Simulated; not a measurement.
# Collinear magnetic orders of CsEuCl3

Does CsEuCl3 prefer parallel or opposed moments?

Main program and level: unnamed code; PBE with U = 6 eV on Eu f; plane-wave spin-polarised DFT, collinear, default PAW files, self-consistent single point.

### Step 1. Set-up

Symmetry: Pm-3m, No. 221, cubic system. The conventional cell has a = 5.633 Å, b = 5.633 Å, c = 5.633 Å, α = 90.00°, β = 90.00°, γ = 90.00°. Cs has 12 Cl at 3.98 Å nearest. Nearest to Eu lie 6 Cl at 2.82 Å. Cl has 2 Eu at 2.82 Å and 4 Cs at 3.98 Å nearest. Farther neighbours and most contacts between anions are not listed.

### Step 2. Start 1: ferro +

The density is converged from the given moments; the state reached depends on that start.

All moments start parallel, the simplest order.

File input.yaml:

```yaml
crystal:
  lattice:
    - [5.6331400167, 0.0, 0.0]
    - [0.0, 5.6331400167, 0.0]
    - [0.0, 0.0, 5.6331400167]
  atoms:
    - { symbol: Cs, position: [0.0, 0.0, 0.0] }
    - { symbol: Eu, position: [0.5, 0.5, 0.5], spin: 7.0 }
    - { symbol: Cl, position: [0.5, 0.5, 0.0] }
    - { symbol: Cl, position: [0.5, 0.0, 0.5] }
    - { symbol: Cl, position: [0.0, 0.5, 0.5] }
magnetization:
  spin_polarized: true
kpoints:
  mp_grid: { grid: [4, 4, 4] }
hamiltonian:
  xc: pbe
  hubbard:
    sites: [{ species: Eu, l: f, u_eff: 6.0 }]
    projectors: ortho-atomic
scf:
  occupations: { method: fermi_dirac, width: 0.1 }
  lower_state_search: "off"
checkpoint:
  write: ground.run
  compress: false
  write_wavefunctions: false
  write_every: 100000
```

Run with:

```sh
dft run input.yaml --threads 4 --pin off --max-ram 8192MiB --backend cpu --events-out ev --progress --plain --runs-dir out
```

Numbers of over 12 decimals in the logs are rounded to 6 here.

What it wrote:

```text
Engine: dft, aarch64-unknown-linux-gnu
Pseudopotentials: kind: paw
Pseudopotential: Cs, paw, valence charge 9, recommended cutoff 420 eV (normal), Cs.paw
Pseudopotential: Eu, paw, valence charge 17, recommended cutoff 420 eV (normal), Eu.paw
Pseudopotential: Cl, paw, valence charge 7, recommended cutoff 420 eV (normal), Cl.paw
Functional definition: PBE
  parameter kappa = 0.804
  parameter beta = 0.066725
  exchange = pbe_x(kappa = kappa, mu = beta*pi^2/3)
  correlation = pbe_c(beta = beta)
Crystal: 5 atoms, lattice volume = 178.752 Å³
Basis set: ecut = 420 eV, 3431 PW (Γ)
Bands: 33, of which v1, the nominal top of the filled ones, is band 24 counted from 1 (23 counted from 0)
Symmetry: 48 space group operations
Space group: Pm-3m (ITA 221), of the structure as read, at distance tolerance 5.6e-5 Å
Magnetic group: BNS 221.92 (UNI 1594), of the structure as read, at distance tolerance 5.6e-5 Å
k-points: 10 of 64
Non-local potential: Cs, projectors of the file, l = 0: 3, l = 1: 2, l = 2: 2, l = 3: 2
Non-local potential: Eu, projectors of the file, l = 0: 3, l = 1: 2, l = 2: 2, l = 3: 3
Non-local potential: Cl, projectors of the file, l = 0: 2, l = 1: 2, l = 2: 2
PAW form: soft (Blöchl's): semilocal exchange-correlation on the pseudo side does not see the compensation charge
PAW one-centre angular grid: Cs, 194 points (default); XC on 64 Gauss nodes
PAW one-centre angular grid: Eu, 590 points (default); XC on 64 Gauss nodes
PAW one-centre angular grid: Cl, 110 points (default); XC on 64 Gauss nodes
Initial density: superposition of atomic densities (chi_scale 0.1, normalization cell, long waves kept (reshape's long-wave potential 0.01 eV rms))
Starting moments: Σ|m| = 7 μB on 1 of 5 sites
Initial wavefunctions: pseudopotential atomic-orbital guess
Functional: x = pbe(κ = 0.804, μ = 0.219515), c = pbe(β = 0.066725)
SCF iter   1: F=—  HF=-17686.049266 eV  |F-HF|=—  |Δ(HF+E_count)|=         —  Δρ=1.59e-1 (↑1.59e-1 ↓1.15e-1)  dr2=5.27e0  dr2_m=3.04e1  M=7.000 μB ∫|m|=7.317 μB  β_m=1.00  ethr=3.10e-3  ⟨swp⟩=9.1  Hψ=3284  notcnv=0
preconditioner: auto → Resta (q_TF=auto, 2.184 Å⁻¹)  ε∞=3.4  [insulator: Δε(μ)=4.003 eV  Ē_g=11.257 eV  σ=0.100 eV  W_gap=1.00  n_scr=26 (ndim 8)  ℏωp=17.6 eV  f_vac=0.011  D(μ)=0.00/eV (n_scr^D=0)  ε∞_Penn≈3.4]
spin=Collinear: Resta preconditioning applied to the charge; magnetization (m = ρ↑ − ρ↓) channel mixes plain (no charge-response kernel on spin).
SCF iter   2: F=—  HF=-17678.217313 eV  |F-HF|=—  |Δ(HF+E_count)|=    7.83e0  Δρ=2.93e-2 (↑2.93e-2 ↓1.41e-2)  dr2=1.53e0  dr2_m=6.29e-1  M=7.000 μB ∫|m|=7.168 μB  β_m=1.00  ethr=3.10e-3  ⟨swp⟩=3.5  Hψ=1795  notcnv=0  defer=39
SCF iter   3: F=—  HF=-17681.353324 eV  |F-HF|=—  |Δ(HF+E_count)|=    3.14e0  Δρ=5.96e-3 (↑5.96e-3 ↓4.16e-3)  dr2=3.29e-1  dr2_m=7.35e-3  M=7.000 μB ∫|m|=7.113 μB  β_m=1.00  ethr=3.10e-3  ⟨swp⟩=3.5  Hψ=1492  notcnv=0  defer=39
SCF iter   4: F=—  HF=-17683.194553 eV  |F-HF|=—  |Δ(HF+E_count)|=    1.84e0  Δρ=4.10e-3 (↑4.10e-3 ↓2.25e-3)  dr2=5.61e-2  dr2_m=6.23e-3  M=7.000 μB ∫|m|=7.099 μB  β_m=0.30  ethr=7.00e-4  ⟨swp⟩=3.8  Hψ=1620  notcnv=0  defer=40
SCF iter   5: F=—  HF=-17685.436628 eV  |F-HF|=—  |Δ(HF+E_count)|=    2.24e0  Δρ=3.44e-3 (↑1.43e-3 ↓3.44e-3)  dr2=2.72e-2  dr2_m=2.97e-3  M=7.000 μB ∫|m|=7.095 μB  β_m=1.00  ethr=1.19e-4  ⟨swp⟩=2.8  Hψ=1371  notcnv=0  defer=38
SCF iter   6: F=—  HF=-17686.146486 eV  |F-HF|=—  |Δ(HF+E_count)|=   7.10e-1  Δρ=2.26e-3 (↑2.26e-3 ↓1.07e-3)  dr2=3.78e-3  dr2_m=4.17e-3  M=7.000 μB ∫|m|=7.087 μB  β_m=0.30  ethr=5.78e-5  ⟨swp⟩=2.5  Hψ=1358  notcnv=0  defer=38
SCF iter   7: F=—  HF=-17686.502986 eV  |F-HF|=—  |Δ(HF+E_count)|=   3.57e-1  Δρ=1.39e-3 (↑9.40e-4 ↓1.39e-3)  dr2=5.13e-4  dr2_m=2.12e-3  M=7.000 μB ∫|m|=7.087 μB  β_m=1.00  ethr=8.04e-6  ⟨swp⟩=2.0  Hψ=1119  notcnv=0  defer=38
SCF iter   8: F=—  HF=-17686.677523 eV  |F-HF|=—  |Δ(HF+E_count)|=   1.75e-1  Δρ=6.45e-4 (↑6.45e-4 ↓4.38e-4)  dr2=1.61e-4  dr2_m=4.58e-4  M=7.000 μB ∫|m|=7.087 μB  β_m=0.30  ethr=1.09e-6  ⟨swp⟩=3.0  Hψ=1211  notcnv=0  defer=38
SCF iter   9: F=—  HF=-17686.749999 eV  |F-HF|=—  |Δ(HF+E_count)|=   7.25e-2  Δρ=5.71e-4 (↑2.51e-4 ↓5.71e-4)  dr2=3.55e-4  dr2_m=2.05e-4  M=7.000 μB ∫|m|=7.088 μB  β_m=0.30  ethr=3.42e-7  ⟨swp⟩=3.0  Hψ=1197  notcnv=0  defer=38
Mixer restart at iter 9: flushing history
spin-set hold released at iteration 9 (settled: charge residual and site-moment steps within their bounds): the magnetisation degrees of freedom join the quasi-Newton model from the next iteration; the mixer history was flushed
SCF iter  10: F=—  HF=-17686.784193 eV  |F-HF|=—  |Δ(HF+E_count)|=   3.42e-2  Δρ=5.40e-4 (↑3.24e-4 ↓5.40e-4)  dr2=8.35e-5  dr2_m=2.97e-4  M=7.000 μB ∫|m|=7.087 μB  β_m=0.62  ethr=3.42e-7  ⟨swp⟩=2.2  Hψ=1203  notcnv=0  defer=36
SCF iter  11: F=—  HF=-17686.818670 eV  |F-HF|=—  |Δ(HF+E_count)|=   3.45e-2  Δρ=2.34e-4 (↑1.28e-4 ↓2.34e-4)  dr2=2.05e-5  dr2_m=5.23e-5  M=7.000 μB ∫|m|=7.086 μB  β_m=0.66  ethr=1.78e-7  ⟨swp⟩=3.0  Hψ=1397  notcnv=0  defer=36
SCF iter  12: F=—  HF=-17686.818788 eV  |F-HF|=—  |Δ(HF+E_count)|=   1.18e-4  Δρ=1.90e-4 (↑1.90e-4 ↓7.27e-5)  dr2=2.00e-5  dr2_m=2.82e-5  M=7.000 μB ∫|m|=7.086 μB  β_m=0.68  ethr=4.36e-8  ⟨swp⟩=2.5  Hψ=1113  notcnv=0  defer=36
SCF iter  13: F=—  HF=-17686.818782 eV  |F-HF|=—  |Δ(HF+E_count)|=   5.93e-6  Δρ=3.84e-5 (↑3.84e-5 ↓3.15e-5)  dr2=1.09e-7  dr2_m=1.99e-6  M=7.000 μB ∫|m|=7.086 μB  β_m=0.84  ethr=4.25e-8  ⟨swp⟩=2.0  Hψ=974  notcnv=0  defer=36
SCF iter  14: F=-17686.818783 eV  HF=-17686.818782 eV  |F-HF|=3.04e-8  |Δ(HF+E_count)|=   6.76e-7  Δρ=8.13e-6 (↑8.13e-6 ↓7.01e-6)  dr2=3.31e-9  dr2_m=9.36e-8  M=7.000 μB ∫|m|=7.086 μB  ethr=2.13e-10  ⟨swp⟩=14.8  Hψ=3660  notcnv=0
SCF 1 converged in 14 iterations: F = -17686.818783 eV  dr2 = 3.31e-9
  greatest PAW one-centre occupation: 1.000 electrons in one spin orbital (limit 2), on the Eu atom at site 1 (counted from 0), in its partial waves of l = 0
SCF converged after 14 iterations
Magnetization: 7.0000 μB (27.0000 up, 20.0000 down)
Absolute magnetization: 7.0858 μB (∫|ρ↑−ρ↓|, with the PAW one-centre terms)
Spin contamination: 0.0063 ħ² per cell (⟨S²⟩ above its minimum at these occupations)
Per-site moments (μB) at R_I (Å): [(0.000856559, 1.643083), (6.853811, 1.161835), (-0.012047, 1.161835), (-0.012047, 1.161835), (-0.012047, 1.161835)]
Free energy (F): -17686.818783 eV
Harris-Foulkes:  -17686.818782 eV  (|F-HF|=3.04e-8)
Internal energy: -17686.818782 eV  (E = F + TS)
E sigma→0 (E₀):  -17686.818782 eV
Entropy (-TS):   -0.000000 eV (-0.000 meV/atom)
Fermi energy:    5.772875 eV
--- Per-component energies (eV) ---
  E_band       = -214.366659
  E_kinetic    = 976.543677
  E_local      = -3917.066023  (includes V_loc(G=0)·N_el)
  E_nonlocal   = 599.531602
  E_hartree    = 1542.232213
  E_xc         = -673.578808
  E_vxc        = -696.157095  (∫ρ·V_xc dr)
  E_hubbard    = 0.125958  (on-site DFT+U / exact-exchange correction)
  E_vhub       = -20.717540  (the Hubbard potential's part of the band-sum identity)
  E_paw        = -13438.245401  (= ΣΔE_a)
  E_vpaw       = -240.968115  (= ΣTr[D̂ρ^β])
  E_aug_tail   = 0.000266  (compensation charges beyond the density's cutoff)
  E_ewald      = -2776.362267
  E_smearing   = -0.000000  (= −TS)
  E_closure    = -0.000000  (closes the sum)
  Σ components = -17686.818783   (vs F -17686.818783, Δ=0.00e0)
Occupation matrices written to <dir>
```

It took 3.8 s on 4 threads of Arm Neoverse V1, shared host; peak memory 0.58 GiB.

Site moment by atom:

```
atom  site moment (μB)
 Cs1              0.00
 Eu2              6.85
 Cl3             -0.01
 Cl4             -0.01
 Cl5             -0.01
```

The run ends ferromagnetic, with moments up to 6.85 μB.

### Step 3. Start 2: antiferro q=(1/2,1/2,1/2) +−

Wavevectors q are in fractions of the reciprocal vectors of the first cell as typed.

Now an order with opposed moments, at the same cutoff and smearing.

The cell is doubled to 10 atoms to hold this order.

input.yaml, the sections that differ from step 2:

```yaml
crystal:
  lattice:
    - [11.2662800334, 0.0, 0.0]
    - [5.6331400167, 5.6331400167, 0.0]
    - [5.6331400167, 0.0, 5.6331400167]
  atoms:
    - { symbol: Cs, position: [0.0, 0.0, 0.0] }
    - { symbol: Cs, position: [0.5, 0.0, 0.0] }
    - { symbol: Eu, position: [0.75, 0.5, 0.5], spin: 7.0 }
    - { symbol: Eu, position: [0.25, 0.5, 0.5], spin: -7.0 }
    - { symbol: Cl, position: [0.0, 0.5, 0.0] }
    - { symbol: Cl, position: [0.5, 0.5, 0.0] }
    - { symbol: Cl, position: [0.0, 0.0, 0.5] }
    - { symbol: Cl, position: [0.5, 0.0, 0.5] }
    - { symbol: Cl, position: [0.5, 0.5, 0.5] }
    - { symbol: Cl, position: [0.0, 0.5, 0.5] }
kpoints:
  mp_grid: { grid: [2, 4, 4] }
# magnetization, hamiltonian, scf, checkpoint: as in step 2
```

What it wrote:

```text
[...]
Crystal: 10 atoms, lattice volume = 357.505 Å³
Basis set: ecut = 420 eV, 6879 PW (Γ)
Bands: 65, of which v1, the nominal top of the filled ones, is band 47 counted from 1 (46 counted from 0)
[... 1 set-up line as in the run before ...]
[...]
k-points: 6 of 32
[...]
Starting moments: Σ|m| = 14 μB on 2 of 10 sites
Starting magnetic order: antiferromagnet; a translation exchanges its spin sublattices: spin-degenerate at every k-point
[...]
SCF iter   1: F=—  HF=-35372.149066 eV  |F-HF|=—  |Δ(HF+E_count)|=         —  Δρ=1.39e-1 (↑1.39e-1 ↓1.39e-1)  dr2=1.05e1  dr2_m=6.08e1  M=0.000 μB ∫|m|=14.619 μB  β_m=1.00  ethr=3.10e-3  ⟨swp⟩=13.5  Hψ=2346  notcnv=0
[...]
SCF iter   5: F=—  HF=-35370.893678 eV  |F-HF|=—  |Δ(HF+E_count)|=    3.54e0  Δρ=2.33e-3 (↑2.33e-3 ↓2.33e-3)  dr2=2.60e-2  dr2_m=9.79e-3  M=0.000 μB ∫|m|=14.197 μB  β_m=0.30  ethr=9.00e-5  ⟨swp⟩=2.7  Hψ=733  notcnv=0  defer=48
[...]
spin-set hold released at iteration 5 (site moments contracting): the magnetisation degrees of freedom join the quasi-Newton model from the next iteration; the mixer history was flushed
SCF iter   6: F=—  HF=-35372.137308 eV  |F-HF|=—  |Δ(HF+E_count)|=    1.24e0  Δρ=2.49e-3 (↑2.49e-3 ↓2.49e-3)  dr2=1.08e-2  dr2_m=1.70e-2  M=0.000 μB ∫|m|=14.187 μB  β_m=0.61  ethr=2.77e-5  ⟨swp⟩=2.0  Hψ=708  notcnv=0  defer=48
[...]
SCF iter  12: F=-35373.637523 eV  HF=-35373.637523 eV  |F-HF|=2.80e-8  |Δ(HF+E_count)|=   3.99e-7  Δρ=1.14e-6 (↑1.14e-6 ↓1.14e-6)  dr2=2.49e-8  dr2_m=8.92e-10  M=0.000 μB ∫|m|=14.170 μB  ethr=1.06e-10  ⟨swp⟩=3.5  Hψ=859  notcnv=0
SCF 1 converged in 12 iterations: F = -35373.637523 eV  dr2 = 2.49e-8
[...]
SCF converged after 12 iterations
Magnetization: 0.0000 μB (47.0000 up, 47.0000 down)
Absolute magnetization: 14.1702 μB (∫|ρ↑−ρ↓|, with the PAW one-centre terms)
[...]
Per-site moments (μB) at R_I (Å): [(-1.0413972925213843e-15, 1.643083), (1.0413972925213845e-15, 1.643083), (6.856130, 1.161835), (-6.856130, 1.161835), (2.073276647104816e-16, 1.161835), (-2.073276647104817e-16, 1.161835), (9.901495133640906e-17, 1.161835), (-9.901495133641005e-17, 1.161835), (6.3066544991912e-16, 1.161835), (-1.4961358206385177e-16, 1.161835)]
Free energy (F): -35373.637523 eV
[...]
Internal energy: -35373.637522 eV  (E = F + TS)
E sigma→0 (E₀):  -35373.637523 eV
Entropy (-TS):   -0.000000 eV (-0.000 meV/atom)
Fermi energy:    5.766446 eV
[...]
Occupation matrices written to <dir>
```

The job ended after 4.8 s (4 threads; peak memory 1.2 GiB).

Site moment by atom:

```
atom  site moment (μB)
 Cs1              0.00
 Cs2              0.00
 Eu3              6.86
 Eu4             -6.86
 Cl5              0.00
 Cl6              0.00
 Cl7              0.00
 Cl8              0.00
 Cl9              0.00
Cl10              0.00
```

The run ends antiferromagnetic, with moments up to 6.86 μB.

### Step 4. Run 3 (antiferro q=(0,0,1/2) +−)

A self-consistent run from these starting moments shows which magnetic state they lead to.

The cell is doubled to 10 atoms to hold this order.

This run holds the same structure in another cell (a 11.266 → 5.633 Å, b 7.966 → 5.633 Å, c 7.966 → 11.266 Å, α 60.0 → 90.0°, β 45.0 → 90.0°, γ 45.0 → 90.0°).

input.yaml, the sections that differ from step 3:

```yaml
crystal:
  lattice:
    - [5.6331400167, 0.0, 0.0]
    - [0.0, 5.6331400167, 0.0]
    - [0.0, 0.0, 11.2662800334]
  atoms:
    - { symbol: Cs, position: [0.0, 0.0, 0.0] }
    - { symbol: Cs, position: [0.0, 0.0, 0.5] }
    - { symbol: Eu, position: [0.5, 0.5, 0.25], spin: 7.0 }
    - { symbol: Eu, position: [0.5, 0.5, 0.75], spin: -7.0 }
    - { symbol: Cl, position: [0.5, 0.5, 0.0] }
    - { symbol: Cl, position: [0.5, 0.5, 0.5] }
    - { symbol: Cl, position: [0.5, 0.0, 0.25] }
    - { symbol: Cl, position: [0.5, 0.0, 0.75] }
    - { symbol: Cl, position: [0.0, 0.5, 0.25] }
    - { symbol: Cl, position: [0.0, 0.5, 0.75] }
kpoints:
  mp_grid: { grid: [4, 4, 2] }
# magnetization, hamiltonian, scf, checkpoint: as in step 3
```

What it wrote:

```text
[...]
Crystal: 10 atoms, lattice volume = 357.505 Å³
Basis set: ecut = 420 eV, 6945 PW (Γ)
Bands: 65, of which v1, the nominal top of the filled ones, is band 47 counted from 1 (46 counted from 0)
Symmetry: 16 space group operations
[...]
k-points: 12 of 32
[...]
Starting moments: Σ|m| = 14 μB on 2 of 10 sites
[...]
Free energy (F): -35373.637473 eV
[...]
Internal energy: -35373.637473 eV  (E = F + TS)
E sigma→0 (E₀):  -35373.637473 eV
Entropy (-TS):   -0.000000 eV (-0.000 meV/atom)
Fermi energy:    5.772689 eV
[...]
Occupation matrices written to <dir>
[key lines of the parts left out:]
SCF converged after 13 iterations
Magnetization: 0.0000 μB (47.0000 up, 47.0000 down)
```

Elapsed: 7 s, on 4 threads; peak memory 1.2 GiB; 27 s of CPU time.

Site moment by atom:

| atom | site moment (μB) |
| --- | --- |
| Cs1 | 0.00 |
| Cs2 | 0.00 |
| Eu3 | 6.85 |
| Eu4 | -6.85 |
| Cl5 | 0.00 |
| Cl6 | 0.00 |
| Cl7 | -0.01 |
| Cl8 | 0.01 |
| Cl9 | -0.01 |
| Cl10 | 0.01 |

The run ends antiferromagnetic, with moments up to 6.85 μB.

### Step 5. Run 4 (antiferro q=(0,1/2,1/2) +−)

This order needs a doubled cell of 10 atoms.

This run holds the same structure in another cell (b 5.633 → 11.266 Å, c 11.266 → 7.966 Å, α 90.0 → 45.0°).

input.yaml, the sections that differ from step 4:

```yaml
crystal:
  lattice:
    - [5.6331400167, 0.0, 0.0]
    - [0.0, 11.2662800334, 0.0]
    - [0.0, 5.6331400167, 5.6331400167]
  atoms:
    - { symbol: Cs, position: [0.0, 0.0, 0.0] }
    - { symbol: Cs, position: [0.0, 0.5, 0.0] }
    - { symbol: Eu, position: [0.5, 0.0, 0.5], spin: 7.0 }
    - { symbol: Eu, position: [0.5, 0.5, 0.5], spin: -7.0 }
    - { symbol: Cl, position: [0.5, 0.25, 0.0] }
    - { symbol: Cl, position: [0.5, 0.75, 0.0] }
    - { symbol: Cl, position: [0.5, 0.75, 0.5] }
    - { symbol: Cl, position: [0.5, 0.25, 0.5] }
    - { symbol: Cl, position: [0.0, 0.0, 0.5] }
    - { symbol: Cl, position: [0.0, 0.5, 0.5] }
kpoints:
  mp_grid: { grid: [4, 2, 4] }
# magnetization, hamiltonian, scf, checkpoint: as in step 4
```

What it wrote:

```text
[...]
Crystal: 10 atoms, lattice volume = 357.505 Å³
Basis set: ecut = 420 eV, 6963 PW (Γ)
Bands: 65, of which v1, the nominal top of the filled ones, is band 47 counted from 1 (46 counted from 0)
[... 1 set-up line as in the run before ...]
[...]
k-points: 12 of 32
[...]
Starting moments: Σ|m| = 14 μB on 2 of 10 sites
[...]
Free energy (F): -35373.637506 eV
[...]
Internal energy: -35373.637506 eV  (E = F + TS)
E sigma→0 (E₀):  -35373.637506 eV
Entropy (-TS):   -0.000000 eV (-0.000 meV/atom)
Fermi energy:    5.769909 eV
[...]
Occupation matrices written to <dir>
[key lines of the parts left out:]
SCF converged after 15 iterations
Magnetization: 0.0000 μB (47.0000 up, 47.0000 down)
```

The job ended after 9.8 s (4 threads; peak memory 1.2 GiB).

The run ends antiferromagnetic, with moments up to 6.86 μB.

### Step 6. Ranking

Lowest of the starts tried; no proof of the ground state. Ranking, by row:

```
                 typed order        final state  order kept  energy over the lowest (meV an atom)  energy (meV a magnetic atom)  largest moment (μB)  net moment (μB a cell)  atoms
                     ferro +      ferromagnetic         yes                                     0                             0                6.854                       7      5
antiferro q=(1/2,1/2,1/2) +-  antiferromagnetic         yes                                 0.004                         0.021                6.856                       0     10
  antiferro q=(0,1/2,1/2) +-  antiferromagnetic         yes                                 0.006                         0.029                6.855                       0     10
    antiferro q=(0,0,1/2) +-  antiferromagnetic         yes                                 0.009                         0.046                6.855                       0     10
```

### Step 7. Outcome

```json
{"lowest state found": "ferromagnetic (typed ferro +)", "largest site moment in that state": "6.85 μB", "net moment a cell in that state": "7 μB", "next state": "antiferromagnetic, 0.0212 meV a magnetic atom higher"}
```

In words: Of the runs that finished, the ferromagnetic state from the start «ferro +» lies lowest, with moments up to 6.85 μB, 0.021 meV a magnetic atom below the next, an antiferromagnetic state. The two lowest states lie so close that the mesh, the functional or spin–orbit coupling could swap them. The moments on Eu change by no more than 1 % between the orders, so they keep their size.

Caveats: Only 4 distinct collinear end states were compared; further patterns, canted and longer-period orders are not in the ranking. The cell is a computed entry of a database, at its computed volume; whether it is the phase that this substance takes at low temperature was not checked, so the results belong to this structure alone. The program's own search for lower states was off in the run that this rests on. The 4f shell is half filled, so it carries no orbital moment to first order.

[Logs and program files are shortened in this print: banners, set-up blocks, solver, clock and traceback lines can be left out without a mark of their own.]

[Logs are printed without paths, hosts, clocks, repeated set-up lines and the standing remarks that a program may print on its own settings, such as how far it seeks lower states.]

[Hosts, paths, dates, database ids (printed as entryN), source tags and the programs' standing remarks are cut or masked in the printed files.]

[Where a cell is said to come from a database of computed structures, the database is the Materials Project.]
